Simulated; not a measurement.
Records of electronic-structure calculations.

```cif
data_kznf3
_symmetry_space_group_name_H-M 'Pm-3m'
_symmetry_Int_Tables_number 221
_cell_length_a 3.9732
_cell_length_b 3.9732
_cell_length_c 3.9732
_cell_angle_alpha 90.000
_cell_angle_beta 90.000
_cell_angle_gamma 90.000
_cell_volume 62.72
loop_
_atom_site_label
_atom_site_type_symbol
_atom_site_symmetry_multiplicity
_atom_site_Wyckoff_symbol
_atom_site_fract_x
_atom_site_fract_y
_atom_site_fract_z
_atom_site_occupancy
K1 K 1 a 0.00000 0.00000 0.00000 1
Zn1 Zn 1 b 0.50000 0.50000 0.50000 1
F1 F 3 c 0.50000 0.50000 0.00000 1
_calc_subject 'Lattice dynamics of KZnF3 (Pm-3m)'
_calc_method 'DFT LDA, scalar-relativistic, plane waves, PAW'
_calc_program 'unnamed code'
_calc_settings_of_one_run 'cutoff 420 eV, 8×8×8 k-mesh, fixed occupations'
_calc_cost '1 run, 6 min in all on 4 threads of Arm Neoverse N1, shared host (the runs of this entry)'
_calc_notes 'With the macroscopic field of the longitudinal modes the top of the zone-centre spectrum lies at 524 cm⁻¹, against 458 cm⁻¹ without it. These are harmonic frequencies at zero temperature: anharmonic shifts, linewidths and thermal expansion are left out.'
_calc_space_group_within_0p01_a 'Pm-3m'
_calc_volume_per_atom '12.5 Å³'
_calc_gap_on_the_k_mesh '3.79 eV'
_calc_highest_optical_mode_at_the_zone_centre_no_lo_to_term '458 cm⁻¹'
_calc_top_of_the_zone_centre_spectrum_with_the_field '524 cm⁻¹'
_calc_lowest_optical_zone_centre_mode '128 cm⁻¹'
_calc_mean_high_frequency_dielectric_constant '2.46'
_calc_mean_static_dielectric_constant '9.36'
_calc_largest_born_charge_third_of_the_trace '2.29 e'
_calc_imaginary_modes_at_gamma_the_only_wavevector_solved 'none'
```

[Logs are printed without paths, hosts, clocks, repeated set-up lines and the standing remarks that a program may print on its own settings, such as how far it seeks lower states.]

[Hosts, paths, dates, database ids (printed as entryN), source tags and the programs' standing remarks are cut or masked in the printed files.]
